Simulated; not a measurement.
A series of runs on AlN (P6_3mc).

The database entry behind the starting cell differs from later determinations by our own check (inner coordinate u about 0.002 short), so it need not match the best structure at ambient conditions.

It takes space group P6_3mc (No. 186, hexagonal). Conventional cell: a = 3.113 Å, b = 3.113 Å, c = 4.981 Å, α = 90.00°, β = 90.00°, γ = 120.00°. Nearest to Al lie 4 N at 1.89 Å. N has 4 Al at 1.89 Å nearest. Farther neighbours and most contacts between anions are not listed.

```
Al N
1.0
     3.11300    0.00000    0.00000
    -1.55650    2.69594    0.00000
     0.00000    0.00000    4.98100
Al N
2 2
Direct
  0.33333 0.66667 0.00000
  0.66667 0.33333 0.50000
  0.33333 0.66667 0.38000
  0.66667 0.33333 0.88000
```

The cell and positions come from the Crystallography Open Database and are kept as given unless a step says otherwise.

Gaps on one mesh (9×9×4 mesh, 174 empty bands, screening to 150 eV, PAW set soft_1 files) as the start is changed. Program: an electronic-structure code.

```tsv
run	exact-exchange fraction	start gap (eV)	G0W0 gap (eV)
PBE	0	4.214	5.866
PBE with 5 % screened exact exchange	0.05	4.480	5.999
PBE with 10 % screened exact exchange	0.1	4.750	6.130
PBE with 35 % screened exact exchange	0.35	6.149	6.746
PBE with 60 % screened exact exchange	0.6	7.616	7.302
```

Question: Fit the last column against the exact-exchange fraction by a straight line and predict the withheld run, PBE with 40 % screened exact exchange (exact-exchange fraction = 0.4). How good is the prediction?

Least squares: the means are x = 0.22 and y = 6.409 eV; Σ(x − x̄)(y − ȳ) = 0.606 and Σ(x − x̄)² = 0.253, so the slope is 2.395.

G0W0: 5.882 +2.3952 x eV, with an r.m.s. residual of 0.016 eV. It predicts 6.840 eV; the run gave 6.862 eV, a miss of +0.022 eV, 2 % of the range of the series. The prediction is good.

The start's gap rises by 5.67 eV per unit and the G0W0 gap by 2.40 eV, 42 % of it: G0W0 removes part of the dependence on its start, not all.

Limits: not at the basis limit.

Measured cost of this study's runs, whether or not they are used above (G0W0, AlN, 4 atoms, k-mesh 9×9×4, cutoff 420 eV, 174 empty bands, screening cutoff 150 eV, contour deformation), all on 1 × NVIDIA H100 80GB HBM3 (shared by up to 6 runs) with 3 threads of AMD EPYC 7R13 (Zen 3), shared host:

| level | runs | wall time |
| --- | --- | --- |
| PBE | 1 | 32 s |
| screened hybrid | 5 | 45 to 94 s each |

[Paths, hosts, dates, memory and timing lines, banners, echoed tables and standing remarks are left out of the program output.]

[Logs are printed without paths, hosts, clocks, repeated set-up lines and the standing remarks that a program may print on its own settings, such as how far it seeks lower states.]

[Runs of the session that timed out or met a known fault of the program may be left out.]

[Cells called generated may have been cut or substituted from an entry of the Crystallography Open Database or the Materials Project.]

[Hosts, paths, dates, database ids (printed as entryN), source tags and the programs' standing remarks are cut or masked in the printed files.]
